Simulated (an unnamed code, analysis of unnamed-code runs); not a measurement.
**V_H (0) in a 72-atom cell of MgH2 (P4_2/mnm)**

Wanted: the geometry of V_H at charge 0 in MgH2 (P4_2/mnm), and the states that it brings. We take a cell of 72 host atoms with 1 H taken out.

Main program and level: unnamed code; plane-wave PAW DFT, PBEsol; relaxation and single points of a defect supercell.

### 1. Starting point

The cell holds 71 atoms: 24 Mg and 47 H. Its edges and angles: a = 8.954 Å, b = 8.954 Å, c = 9.023 Å, α = 90.0°, β = 90.0°, γ = 90.0°. It derives from MgH2 (space group P4_2/mnm). Nearest the centre at fractional (0.402, 0.598, 0.500): Mg25 at 1.93 Å, Mg67 at 1.95 Å, Mg61 at 1.95 Å, H47 at 2.48 Å, H15 at 2.74 Å, H9 at 2.74 Å, H70 at 2.74 Å, H64 at 2.74 Å.

As a file:

```xyz
71
Lattice="8.9544 0.0000 0.0000 0.0000 8.9544 0.0000 0.0000 0.0000 9.0232" Properties=species:S:1:pos:R:3 pbc="T T T"
Mg    2.2386    2.2386    1.5039
Mg    0.0000    0.0000    0.0000
H     3.1141    3.1141    0.0000
H     3.6017    0.8755    1.5039
H     1.3631    1.3631    0.0000
H     0.8755    3.6017    1.5039
Mg    2.2386    2.2386    4.5116
Mg    0.0000    0.0000    3.0077
H     3.1141    3.1141    3.0077
H     3.6017    0.8755    4.5116
H     1.3631    1.3631    3.0077
H     0.8755    3.6017    4.5116
Mg    2.2386    2.2386    7.5194
Mg    0.0000    0.0000    6.0155
H     3.1141    3.1141    6.0155
H     3.6017    0.8755    7.5194
H     1.3631    1.3631    6.0155
H     0.8755    3.6017    7.5194
Mg    2.2386    6.7158    1.5039
Mg    0.0000    4.4772    0.0000
H     3.1141    7.5913    0.0000
H     3.6017    5.3527    1.5039
H     1.3631    5.8403    0.0000
H     0.8755    8.0789    1.5039
Mg    2.2386    6.7158    4.5116
Mg    0.0000    4.4772    3.0077
H     3.1141    7.5913    3.0077
H     1.3631    5.8403    3.0077
H     0.8755    8.0789    4.5116
Mg    2.2386    6.7158    7.5194
Mg    0.0000    4.4772    6.0155
H     3.1141    7.5913    6.0155
H     3.6017    5.3527    7.5194
H     1.3631    5.8403    6.0155
H     0.8755    8.0789    7.5194
Mg    6.7158    2.2386    1.5039
Mg    4.4772    0.0000    0.0000
H     7.5913    3.1141    0.0000
H     8.0789    0.8755    1.5039
H     5.8403    1.3631    0.0000
H     5.3527    3.6017    1.5039
Mg    6.7158    2.2386    4.5116
Mg    4.4772    0.0000    3.0077
H     7.5913    3.1141    3.0077
H     8.0789    0.8755    4.5116
H     5.8403    1.3631    3.0077
H     5.3527    3.6017    4.5116
Mg    6.7158    2.2386    7.5194
Mg    4.4772    0.0000    6.0155
H     7.5913    3.1141    6.0155
H     8.0789    0.8755    7.5194
H     5.8403    1.3631    6.0155
H     5.3527    3.6017    7.5194
Mg    6.7158    6.7158    1.5039
Mg    4.4772    4.4772    0.0000
H     7.5913    7.5913    0.0000
H     8.0789    5.3527    1.5039
H     5.8403    5.8403    0.0000
H     5.3527    8.0789    1.5039
Mg    6.7158    6.7158    4.5116
Mg    4.4772    4.4772    3.0077
H     7.5913    7.5913    3.0077
H     8.0789    5.3527    4.5116
H     5.8403    5.8403    3.0077
H     5.3527    8.0789    4.5116
Mg    6.7158    6.7158    7.5194
Mg    4.4772    4.4772    6.0155
H     7.5913    7.5913    6.0155
H     8.0789    5.3527    7.5194
H     5.8403    5.8403    6.0155
H     5.3527    8.0789    7.5194
```

The host's dielectric constants go in as inputs: (4.16, 4.16, 4.21) for the electrons alone, (11.89, 11.89, 8.50) with the ions, from a response run on this crystal (DFPT, PBEsol) at that run's own cell.

The cell's shortest repeat is 9.0 Å.

The run is spin-polarised, with the moment locked to 1 μB.

### 2. Relaxing the atoms, PBEsol

Each atom starts 0.05 Å or so off its site in a random direction: a symmetric start keeps its symmetry, and would miss off-centre moves and Jahn–Teller distortions. Forces are taken at the zone centre alone. The electron count is odd, so at least one spin is unpaired; this run locks the moment at 1 μB.

The input, q0_M1.relax_smeared/input.yaml:

```yaml
crystal:
  lattice:
    - [4.47718515, 0.0, 0.0]
    - [0.0, 4.47718515, 0.0]
    - [0.0, 0.0, 3.0077407]
  atoms:
    - { symbol: Mg, position: [0.5, 0.5, 0.5] }
    - { symbol: Mg, position: [0.0, 0.0, 0.0] }
    - { symbol: H, position: [0.69554375, 0.69554375, 0.0] }
    - { symbol: H, position: [0.80445625, 0.19554375, 0.5] }
    - { symbol: H, position: [0.30445625, 0.30445625, 0.0] }
    - { symbol: H, position: [0.19554375, 0.80445625, 0.5] }
  supercell: [2, 2, 3]
  defects: [{ vacancy: 27 }]
basis:
  ecutwfc: 520
  xc_grid: 2
hamiltonian:
  xc: pbesol
kpoints:
  mp_grid: { grid: [1, 1, 1] }
magnetization:
  spin_polarized: true
  initial_magnetization: 1
  spin_locking: { lock_magnetization: hard }
scf:
  occupations: { method: fermi_dirac, width: 0.01 }
  max_iter: 60
output:
  forces: true
  charged_corrections: { epsilon: [4.16, 4.16, 4.21], static_epsilon: [11.89, 11.89, 8.5] }
relax:
  f_tol: 0.01
  max_steps: 80
  random_displacement: { amplitude: 0.05, seed: 7 }
checkpoint:
  write: "../q0_M1.relax_smeared.run"
  compress: false
  write_wavefunctions: true
  write_every: 100000
```

The run is started by

```sh
dft run input.yaml --threads 4 --pin off --max-ram 7536MiB --backend cpu --events-out ev --progress --plain --runs-dir out
```

Numbers of over 12 decimals in the logs are rounded to 6 here.

Output:

```text
[... repeated set-up lines and file paths are left out, and long positions are rounded to six places ...]
Engine: dft, x86_64-unknown-linux-gnu
Pseudopotentials: kind: paw
Pseudopotential: Mg, paw, valence charge 10, recommended cutoff 420 eV (normal), Mg.paw
Pseudopotential: H, paw, valence charge 1, recommended cutoff 420 eV (normal), H.paw
Functional definition: PBEsol
  exchange = pbesol_x
  correlation = pbesol_c
Crystal: 71 atoms, lattice volume = 723.489 Å³
Basis set: ecut = 520 eV, 19501 PW (Γ), exchange–correlation on 144×144×144 points (8 copies of the dense FFT grid, shifted against one another)
Bands: 215, of which v1, the nominal top of the filled ones, is band 144 counted from 1 (143 counted from 0)
Symmetry: 1 space group operations
k-points: 1
Non-local potential: Mg, projectors of the file, l = 0: 3, l = 1: 2, l = 2: 1
Non-local potential: H, projectors of the file, l = 0: 2, l = 1: 1
PAW form: soft (Blöchl's): semilocal exchange-correlation on the pseudo side does not see the compensation charge
PAW frozen core: Mg, regenerated for the run's functional, and the local potential with it (the file was generated under x = pbe(κ = 0.804, μ = 0.219515), c = pbe(β = 0.066725))
PAW one-centre angular grid: Mg, 110 points (default); XC on 64 Gauss nodes
PAW one-centre angular grid: H, 110 points (default); XC on 64 Gauss nodes
Initial density: superposition of atomic densities (chi_scale 0.1, normalization cell, long waves kept (reshape's long-wave potential 0.02 eV rms))
Starting moments: Σ|m| = 1 μB on 71 of 71 sites
Initial wavefunctions: pseudopotential atomic-orbital guess
Functional: x = pbesol(κ = 0.804, μ = 0.123457), c = pbesol(β = 0.046)
SCF iter   1: F=—  HF=-46650.051822 eV  |F-HF|=—  |Δ(HF+E_count)|=         —  Δρ=4.00e-2 (↑3.98e-2 ↓4.00e-2)  dr2=4.15e1  dr2_m=5.04e-2  M=1.000 μB ∫|m|=1.023 μB  β_m=0.30  ethr=3.10e-3  ⟨swp⟩=6.0  Hψ=1948  notcnv=0  defer=30
preconditioner: auto → Resta (q_TF=auto, 2.339 Å⁻¹)  ε∞=2.7  [insulator: Δε(μ)=1.333 eV  Ē_g=10.447 eV  σ=0.010 eV  W_gap=1.00  n_scr=170 (ndim 8)  ℏωp=13.5 eV  f_vac=0.000  D(μ)=0.00/eV (n_scr^D=0)  ε∞_Penn≈2.7]
spin=Collinear: Resta preconditioning applied to the charge; magnetization (m = ρ↑ − ρ↓) channel mixes plain (no charge-response kernel on spin).
SCF iter   2: F=—  HF=-46641.930018 eV  |F-HF|=—  |Δ(HF+E_count)|=    8.12e0  Δρ=2.70e-2 (↑2.68e-2 ↓2.70e-2)  dr2=1.98e1  dr2_m=2.98e-2  M=1.000 μB ∫|m|=1.025 μB  β_m=0.63  ethr=3.10e-3  ⟨swp⟩=2.0  Hψ=527  notcnv=0  defer=129
SCF iter   3: F=—  HF=-46634.759122 eV  |F-HF|=—  |Δ(HF+E_count)|=    7.17e0  Δρ=2.62e-3 (↑2.62e-3 ↓2.57e-3)  dr2=1.06e-1  dr2_m=5.68e-4  M=1.000 μB ∫|m|=1.046 μB  β_m=0.69  ethr=3.10e-3  ⟨swp⟩=6.5  Hψ=426  notcnv=0  defer=129
SCF iter   4: F=—  HF=-46634.806370 eV  |F-HF|=—  |Δ(HF+E_count)|=   4.72e-2  Δρ=9.80e-4 (↑9.80e-4 ↓9.52e-4)  dr2=1.14e-2  dr2_m=5.25e-5  M=1.000 μB ∫|m|=1.051 μB  β_m=0.81  ethr=3.68e-5  ⟨swp⟩=4.5  Hψ=614  notcnv=0  defer=131
SCF iter   5: F=—  HF=-46634.815434 eV  |F-HF|=—  |Δ(HF+E_count)|=   9.06e-3  Δρ=8.45e-5 (↑8.02e-5 ↓8.45e-5)  dr2=1.43e-4  dr2_m=5.15e-7  M=1.000 μB ∫|m|=1.053 μB  β_m=0.91  ethr=3.97e-6  ⟨swp⟩=3.5  Hψ=417  notcnv=0  defer=131
SCF iter   6: F=—  HF=-46634.815893 eV  |F-HF|=—  |Δ(HF+E_count)|=   4.59e-4  Δρ=1.51e-5 (↑1.47e-5 ↓1.51e-5)  dr2=7.87e-6  dr2_m=8.35e-8  M=1.000 μB ∫|m|=1.053 μB  β_m=0.95  ethr=4.99e-8  ⟨swp⟩=2.0  Hψ=458  notcnv=0  defer=131
SCF iter   7: F=-46634.815900 eV  HF=-46634.815900 eV  |F-HF|=7.28e-8  |Δ(HF+E_count)|=   6.58e-6  Δρ=2.97e-6 (↑2.91e-6 ↓2.97e-6)  dr2=3.91e-7  dr2_m=1.43e-9  M=1.000 μB ∫|m|=1.053 μB  ethr=8.71e-10  ⟨swp⟩=4.0  Hψ=1084  notcnv=0
SCF 1 converged in 7 iterations: F = -46634.815900 eV  dr2 = 3.91e-7
  greatest PAW one-centre occupation: 1.000 electrons in one spin orbital (limit 2), on the Mg atom at site 66 (counted from 0), in its partial waves of l = 0
relax step   1: F+E_penalty+E_count = -46634.81589972 eV  Δ(F+E_penalty+E_count) = +0.000e0 eV  max|allowed force component| = 5.983e-1 eV/Å  Δτ_max = 0.0000 Å  (7 SCF iters, dr2 threshold 2.50e-6 eV, accepted)
[... the SCF cycles and remarks between the steps are left out from here to the last step ...]
relax step   2: F+E_penalty+E_count = -46635.04520244 eV  Δ(F+E_penalty+E_count) = -2.293e-1 eV  max|allowed force component| = 3.918e-1 eV/Å  Δτ_max = 0.1315 Å  (5 SCF iters, dr2 threshold 2.24e-5 eV, accepted)
relax step   3: F+E_penalty+E_count = -46635.26132495 eV  Δ(F+E_penalty+E_count) = -2.161e-1 eV  max|allowed force component| = 1.606e-2 eV/Å  Δτ_max = 0.0796 Å  (5 SCF iters, dr2 threshold 9.60e-6 eV, accepted)
relax step   4: F+E_penalty+E_count = -46635.26132525 eV  Δ(F+E_penalty+E_count) = -3.010e-7 eV  max|allowed force component| = 1.622e-2 eV/Å  Δτ_max = 0.0000 Å  (3 SCF iters, accepted)
SCF iter   1: F=—  HF=-46635.262125 eV  |F-HF|=—  |Δ(HF+E_count)|=         —  Δρ=2.47e-4 (↑2.47e-4 ↓2.44e-4)  dr2=1.33e-3  dr2_m=1.68e-6  M=1.000 μB ∫|m|=1.053 μB  β_m=0.30  ethr=5.23e-6  ⟨swp⟩=5.5  Hψ=1022  notcnv=0  defer=127
SCF iter   2: F=—  HF=-46635.261937 eV  |F-HF|=—  |Δ(HF+E_count)|=   1.88e-4  Δρ=1.76e-4 (↑1.76e-4 ↓1.74e-4)  dr2=6.86e-4  dr2_m=9.10e-7  M=1.000 μB ∫|m|=1.053 μB  β_m=0.65  ethr=4.65e-7  ⟨swp⟩=1.0  Hψ=496  notcnv=0  defer=127
SCF iter   3: F=—  HF=-46635.261761 eV  |F-HF|=—  |Δ(HF+E_count)|=   1.76e-4  Δρ=1.00e-5 (↑1.00e-5 ↓9.50e-6)  dr2=2.98e-6  dr2_m=1.79e-8  M=1.000 μB ∫|m|=1.053 μB  β_m=0.82  ethr=2.39e-7  ⟨swp⟩=2.0  Hψ=398  notcnv=0  defer=127
SCF iter   4: F=—  HF=-46635.262109 eV  |F-HF|=—  |Δ(HF+E_count)|=   3.48e-4  Δρ=2.78e-6 (↑2.68e-6 ↓2.78e-6)  dr2=2.08e-7  dr2_m=6.63e-10  M=1.000 μB ∫|m|=1.053 μB  β_m=0.91  ethr=1.04e-9  ⟨swp⟩=2.0  Hψ=537  notcnv=0  defer=127
SCF iter   5: F=-46635.262109 eV  HF=-46635.262109 eV  |F-HF|=1.55e-9  |Δ(HF+E_count)|=   5.12e-8  Δρ=3.89e-7 (↑3.58e-7 ↓3.89e-7)  dr2=3.72e-9  dr2_m=6.44e-11  M=1.000 μB ∫|m|=1.053 μB  ethr=3.48e-11  ⟨swp⟩=3.0  Hψ=1012  notcnv=0
SCF 5 converged in 5 iterations: F = -46635.262109 eV  dr2 = 3.72e-9
relax step   5: F+E_penalty+E_count = -46635.26210908 eV  Δ(F+E_penalty+E_count) = -7.838e-4 eV  max|allowed force component| = 2.221e-3 eV/Å  Δτ_max = 0.0079 Å  (5 SCF iters, accepted)
NSCF: frozen V_eff on 1 k-points
the band table was solved once a step of the walk had ended and its energy, with any forces and stress, was formed, with the checks that follow a solve (1965 applications of the Hamiltonian). They found nothing against the state; [...]
SCF converged after 5 iterations
Magnetization: 1.0000 μB (144.0000 up, 143.0000 down)
Absolute magnetization: 1.0528 μB (∫|ρ↑−ρ↓|, with the PAW one-centre terms)
Spin contamination: 0.0021 ħ² per cell (⟨S²⟩ above its minimum at these occupations)
Per-site moments (μB) at R_I (Å): [(0.000906897, 0.795325), (0.000463021, 0.794420), (0.00192766, 0.797438), [... 68 left out ...]
Free energy (F): -46635.262109 eV
Harris-Foulkes:  -46635.262109 eV  (|F-HF|=1.55e-9)
Internal energy: -46635.262109 eV  (E = F + TS)
E sigma→0 (E₀):  -46635.262109 eV
Fermi energy:    4.794519 (↑ 5.319518, ↓ 3.461787) eV
--- Per-component energies (eV) ---
  E_band       = -8951.396061
  E_kinetic    = 2474.243941
  E_local      = -41249.030955  (includes V_loc(G=0)·N_el)
  E_nonlocal   = 2364.943263
  E_hartree    = 14783.002608
  E_xc         = -1112.988220
  E_vxc        = -1446.497372  (∫ρ·V_xc dr)
  E_paw        = -6766.653693  (= ΣΔE_a)
  E_vpaw       = -661.044463  (= ΣTr[D̂ρ^β])
  E_aug_tail   = -0.015287  (compensation charges beyond the density's cutoff)
  E_ewald      = -17130.176459
  E_core_change = 1.412694  (= ΣΔE_core)
  E_smearing   = -0.000000  (= −TS)
  E_closure    = -0.000000  (closes the sum)
  Σ components = -46635.262109   (vs F -46635.262109, Δ=0.00e0)
--- Forces (eV/Å), atoms counted from 1 ---
  atom   1  Mg     0.00045526     0.00054600     0.00060513
  atom   2  Mg     0.00024747    -0.00020235     0.00022977
  [... 6 atoms left out ...]
  atom   9  H     -0.00066870    -0.00178835    -0.00071077
  [... 5 atoms left out ...]
  atom  15  H     -0.00025745    -0.00112501     0.00082472
  [... 9 atoms left out ...]
  atom  25  Mg     0.00202597    -0.00222094    -0.00040526
  [... 2 atoms left out ...]
  atom  28  H     -0.00074592    -0.00021600    -0.00043708
  [... 3 atoms left out ...]
  atom  32  H     -0.00030747     0.00067361     0.00015170
  [... 1 atom left out ...]
  atom  34  H     -0.00051570     0.00058363     0.00024940
  [... 12 atoms left out ...]
  atom  47  H      0.00125214    -0.00143482     0.00016525
  [... 13 atoms left out ...]
  atom  61  Mg    -0.00100634     0.00106018     0.00187920
  [... 5 atoms left out ...]
  atom  67  Mg    -0.00068769     0.00035957    -0.00168096
  [... 2 atoms left out ...]
  atom  70  H      0.00069235     0.00040890     0.00094321
  [... 1 atom left out ...]
  max |Σ_I F_I| component: 8.62e-6 eV/Å
--- Band table (eV) ---
  k-point 0 ↑: bands = ["-71.3920", "-71.3579", "-71.3569", "-71.2994", [... 207 left out ...] "13.6664", "13.6682", "13.7258", "13.7362"]
  k-point 0 ↓: bands = ["-71.3736", "-71.3396", "-71.3386", "-71.2965", [... 207 left out ...] "13.6865", "13.7274", "13.7597", "13.7910"]
--- Relaxed structure (5 steps of the walk, 5 accepted, 0 SCFs on fresh bases) ---
  F+E_penalty+E_count = -46635.26210908 eV   max|allowed force component| = 2.221e-3 eV/Å
  atoms:
    - { symbol: Mg, position: [0.249732, 0.249055, 0.166484] }
    - { symbol: Mg, position: [0.000710, -0.000881, -5.556047794747229e-5] }
    [... 6 atoms left out ...]
    - { symbol: H, position: [0.347000, 0.348160, 0.332833] }
    [... 5 atoms left out ...]
    - { symbol: H, position: [0.347005, 0.348130, 0.667054] }
    [... 9 atoms left out ...]
    - { symbol: Mg, position: [0.251014, 0.748827, 0.499966] }
    [... 2 atoms left out ...]
    - { symbol: H, position: [0.153459, 0.650971, 0.333674] }
    [... 3 atoms left out ...]
    - { symbol: H, position: [0.348912, 0.846377, 0.666242] }
    [... 1 atom left out ...]
    - { symbol: H, position: [0.153441, 0.650958, 0.666250] }
    [... 12 atoms left out ...]
    - { symbol: H, position: [0.596241, 0.403646, 0.499944] }
    [... 13 atoms left out ...]
    - { symbol: Mg, position: [0.500599, 0.499256, 0.331490] }
    [... 5 atoms left out ...]
    - { symbol: Mg, position: [0.500555, 0.499301, 0.668361] }
    [... 2 atoms left out ...]
    - { symbol: H, position: [0.651724, 0.652841, 0.667029] }
    [... 1 atom left out ...]
```

Run time: 22 s. Hardware: 4 threads of AMD EPYC 9R14 (Zen 4), shared host; peak memory 1.5 GiB; 80 s of CPU time.

Relaxation path:

| step | energy less that of the first step (eV) | largest force component (eV/Å) |
| --- | --- | --- |
| 1 | 0.0000 | 0.5983 |
| 2 | -0.2293 | 0.3918 |
| 3 | -0.4454 | 0.0161 |
| 4 | -0.4454 | 0.0162 |
| 5 | -0.4462 | 0.0022 |

The atoms that moved most (Å, from the sites as typed, ahead of the random displacement, the mean shift of all atoms taken out):

| atom | dx | dy | dz | length |
| --- | --- | --- | --- | --- |
| H47 | -0.016 | 0.016 | 0.000 | 0.023 |
| H65 | 0.008 | 0.018 | 0.000 | 0.020 |
| H12 | -0.018 | -0.007 | 0.000 | 0.020 |
| Mg61 | 0.003 | -0.003 | -0.016 | 0.017 |
| Mg67 | 0.003 | -0.002 | 0.016 | 0.016 |
| H3 | 0.004 | -0.012 | 0.000 | 0.013 |
| H64 | -0.007 | 0.010 | -0.004 | 0.013 |
| H9 | -0.009 | 0.007 | -0.004 | 0.012 |

The largest force component ends at 0.0022 eV/Å, within the tolerance of 0.01 eV/Å. The energy fell by 0.45 eV, counted from the randomly displaced start.

Neighbours of the ideal centre at the end:

| atom | distance (Å) |
| --- | --- |
| Mg25 | 1.914 |
| Mg67 | 1.965 |
| Mg61 | 1.966 |
| H47 | 2.458 |
| H32 | 2.726 |
| H27 | 2.727 |
| H34 | 2.728 |
| H28 | 2.728 |
| H70 | 2.740 |
| H64 | 2.740 |
| H15 | 2.741 |
| H9 | 2.741 |

(Continued in part 2 of 2.)

[Logs are printed without paths, hosts, clocks, repeated set-up lines and the standing remarks that a program may print on its own settings, such as how far it seeks lower states.]

[Hosts, paths, dates, database ids (printed as entryN), source tags and the programs' standing remarks are cut or masked in the printed files.]

[A defect's name tells the site on which it was built; relaxed atoms can leave that site.]

[For some hosts the program warned that the k-mesh of the response run may be too coarse for force constants and the static dielectric constant; such warnings are not shown here.]
